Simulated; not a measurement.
# The substitutional impurity Se_C in SiC (P6_3mc) at charge +2, part 2 of 2

Aim: the structure, spin and electronic states of Se_C in SiC (P6_3mc) with charge +2. The model is a cell of 108 host atoms with 1 C taken out and 1 Se put in.

Plane-wave PAW DFT, r2SCAN; relaxation and single points of a defect supercell at fixed charge in a uniform background.

So far: The starting structure; Relaxation, r2SCAN.

**3. Levels and charges at this geometry**

Level of this step: plane-wave PAW DFT, r2SCAN; single point of a charged defect supercell on the structure relaxed with r2SCAN; PAW set soft_1.

The relaxed structure is kept and the sampling changed to a 2×2×2 shifted mesh. This run also reports how far each state near the gap is spread.

The sampling is now a 2×2×2 shifted mesh.

qp2.point/input.yaml

```yaml
crystal:
  checkpoint: "../qp2.relax.run"
  host: checkpoint
total_charge: 2
basis:
  ecutwfc: 500
  xc_grid: 2
hamiltonian:
  xc: r2scan
  pseudopotentials: { kind: paw, paw: { folder: soft_1 } }
kpoints:
  mp_grid: { grid: [2, 2, 2], shift: [0.5, 0.5, 0.5] }
scf:
  occupations: { method: fermi_dirac, width: 0.01 }
  max_iter: 100
output:
  forces: true
  eigenvalues: true
  charged_corrections:
    epsilon: [7.09, 7.09, 7.35]
    static_epsilon: [10.43, 10.43, 10.95]
    defect_position: [0.555556, 0.444444, 0.541528]
  eigenstates: { localisation: true }
  populations: true
checkpoint:
  read: "../qp2.relax.run"
  write: "../qp2.point.run"
  compress: false
  write_wavefunctions: false
  write_every: 100000
```

On the command line:

```console
> dft run input.yaml --threads 4 --pin off --max-ram 15073MiB --backend cpu --events-out ev --progress --plain --runs-dir out
```

Numbers of over 12 decimals in the logs are rounded to 6 here.

Log:

```text
[...]
crystal.checkpoint: the structure is that of <dir>, a `relax` run, at its step 7: its result, under r2scan at a charge of 2 e; 108 atoms read, 0 with a starting moment; crystal.structure_sha256 for this input is
[...]
Crystal: 108 atoms, lattice volume = 1116.095 Å³
Basis set: ecut = 500 eV, 28399 PW (Γ), exchange–correlation on 144×144×240 points (8 copies of the dense FFT grid, shifted against one another)
Bands: 329, of which v1, the nominal top of the filled ones, is band 221 counted from 1 (220 counted from 0)
Symmetry: 1 space group operations
[...]
k-points: 4 of 8 (time reversal used)
[...]
SCF iter   6: F=-53376.740211 eV  HF=-53376.740211 eV  |F-HF|=4.37e-9  |Δ(HF+E_count)|=   6.82e-8  Δρ=2.02e-6  dr2=4.57e-8  dr2_τ=4.36e-9  ethr=2.26e-11  ⟨swp⟩=10.2  Hψ=6829  notcnv=0
SCF 1 converged in 6 iterations: F = -53376.740211 eV  dr2 = 4.57e-8
[...]
SCF converged after 6 iterations
Free energy (F): -53376.740211 eV
[...]
Internal energy: -53376.740211 eV  (E = F + TS)
E sigma→0 (E₀):  -53376.740211 eV
Fermi energy:    10.733567 eV
[...]
--- Forces (eV/Å), atoms counted from 1 ---
  atom   1  Si     0.04124273    -0.02897493     0.03417134
  atom   2  Si    -0.04895222     0.00918546     0.03369351
  [... 20 atoms left out ...]
  atom  23  C     -0.02868085     0.00809424    -0.03631076
  [... 23 atoms left out ...]
  atom  47  C     -0.00050745     0.05444768    -0.03721379
  [... 3 atoms left out ...]
  atom  51  Si     0.05795325    -0.03956055     0.01656966
  [... 1 atom left out ...]
  atom  53  Si     0.04103937     0.04545121     0.01412230
  [... 5 atoms left out ...]
  atom  59  Se     0.05566719    -0.02977388     0.06770670
  [... 11 atoms left out ...]
  atom  71  C     -0.02273635     0.01346135    -0.03954296
  [... 17 atoms left out ...]
  atom  89  Si     0.04133925    -0.01700834     0.05743403
  [... 5 atoms left out ...]
  atom  95  C     -0.05575938    -0.03304138    -0.03884954
  [... 5 atoms left out ...]
  atom 101  Si    -0.01893247    -0.05841459     0.00782686
  [... 5 atoms left out ...]
  atom 107  C     -0.07156836     0.07236757    -0.07100503
  [... 1 atom left out ...]
  max |Σ_I F_I| component: 4.38e-2 eV/Å
[...]
F Makov-Payne    = n/a  (the rows are of the electrons' constant alone; dft place-levels tells what screens the charge)
[...]
--- Band table (eV) ---
[...]
[... further k-points left out ...]
--- Löwdin populations: 108 sites ---
  site symbol       q [e]
     0     Si      2.9182
     1     Si      2.9188
  [... 20 atoms left out ...]
    22      C      4.9660
  [... 23 atoms left out ...]
    46      C      4.9657
  [... 3 atoms left out ...]
    50     Si      2.9936
  [... 1 atom left out ...]
    52     Si      3.0037
  [... 5 atoms left out ...]
    58     Se     15.8235
  [... 11 atoms left out ...]
    70      C      4.9660
  [... 17 atoms left out ...]
    88     Si      3.0065
  [... 5 atoms left out ...]
    94      C      4.9656
  [... 5 atoms left out ...]
   100     Si      3.0038
  [... 5 atoms left out ...]
   106      C      4.9663
  [... 1 atom left out ...]
  spilling = 0.010025 (of n_electrons = 442.000000)
```

Run time: 3.7 min. Hardware: 4 threads of Intel Xeon Platinum 8259CL at 2.50GHz (Skylake/Cascade Lake), shared host; peak memory 8.1 GiB; 14 min of CPU time.

Under r2SCAN at a 2×2×2 shifted mesh the largest force component on this structure is 0.12 eV/Å, so it isn't at rest in these settings.

From eigenstates.tsv, first k-point; energies on the run's zero. The participation number counts the atoms that a state is spread over, of 108; bands count from 0.

```
spin  band  energy (eV)  occupation  participation  largest share on  share
both   215        8.904        2.00           66.1               C72   0.03
both   216        8.981        2.00           66.9               C58   0.03
both   217        9.111        2.00           76.3              C108   0.03
both   218        9.150        2.00           69.5               C24   0.03
both   219        9.219        2.00           66.5               C36   0.03
both   220        9.362        2.00           67.1               C12   0.03
both   221       11.997        0.00           50.2              Si51   0.06
both   222       12.366        0.00           75.5              Si89   0.03
both   223       12.678        0.00           77.0              Si64   0.02
both   224       12.763        0.00           77.2              Si40   0.02
both   225       12.829        0.00           84.4              Se59   0.03
```

Under r2SCAN at the first k-point of a 2×2×2 shifted mesh, the highest filled state is spread over 67 of 108 atoms, and the lowest empty one, 2.63 eV above it, is spread over 50 of 108 atoms.

Valence electrons by atom (Löwdin), nearest atoms first, with the excess over far atoms of the same element, which can also hold differences between inequivalent host sites (the log counts sites from 0):

```
 atom  distance from the centre (Å)  electrons  excess
 Se59                          0.03     15.824       -
 Si89                          2.21      3.007   0.080
Si101                          2.22      3.004   0.077
 Si53                          2.23      3.004   0.077
 Si51                          2.27      2.994   0.067
  C95                          3.10      4.966  -0.005
 C107                          3.10      4.966  -0.004
  C47                          3.11      4.966  -0.005
```

From the caveats of place-levels on the r2SCAN run of this state at a 2×2×2 shifted mesh, each cut to its opening words:

- charge +2: it parts from the run at its places by a charge that spreads by about 2.8 Å along one vector (1.4 Å or more is wide), by its potential at epsilon [7.09, 7.09, [...]

**4. Results**

```yaml
charge: +2
total_moment: none, the run has no spin polarisation
energy_gained_in_the_first_finished_relaxation_of_this_state_as_set_up: 12.64 eV, from the randomly displaced start
largest_displacement_from_the_ideal_sites: 0.38 Å
neighbours_of_se59: Si 2.23, Si 2.23, Si 2.23, Si 2.24, C 3.10, C 3.10, C 3.11, C 3.11, C 3.11, C 3.11, C 3.11, C 3.13, C 3.13 Å
move_of_se59_off_its_site: 0.03 Å
highest_filled_state_at_the_first_k_point: spread over 67 of 108 atoms
lowest_empty_state_at_the_first_k_point: 2.63 eV above it, spread over 50 of 108 atoms
```

**Reading.** At charge +2 the cell relaxes by 12.64 eV from its start (a figure that depends in part on that start) in its first finished relaxation; after the last one (r2SCAN) atoms stand up to 0.38 Å from the ideal sites; at the first k-point the highest filled state is spread over 67 of 108 atoms and the lowest empty one lies 2.63 eV above it. place-levels (r2SCAN) holds charge +2 at 0 μB, and puts (+2/+1) at 1.85 eV above the valence top, with a gap of 2.37 eV. The energy fell by 12.641 eV from the randomly displaced start; against the sites as typed, Si51 ends farthest off, by 0.38 Å, once the mean shift is taken out. Against a neutral run at the same places, place-levels reads the difference in charge as wide (2.76 Å where it is widest against the cell, wide from 1.39 Å); the carrier so read can be that of either run. Limits: r2SCAN makes the gap too small and tends to spread out bound carriers; force components of up to 0.12 eV/Å remain in a run at the final settings.

[Logs are printed without paths, hosts, clocks, repeated set-up lines and the standing remarks that a program may print on its own settings, such as how far it seeks lower states.]

[Hosts, paths, dates, database ids (printed as entryN), source tags and the programs' standing remarks are cut or masked in the printed files.]

[A defect's name tells the site on which it was built; relaxed atoms can leave that site.]

[For some hosts the program warned that the k-mesh of the response run may be too coarse for force constants and the static dielectric constant; such warnings are not shown here.]
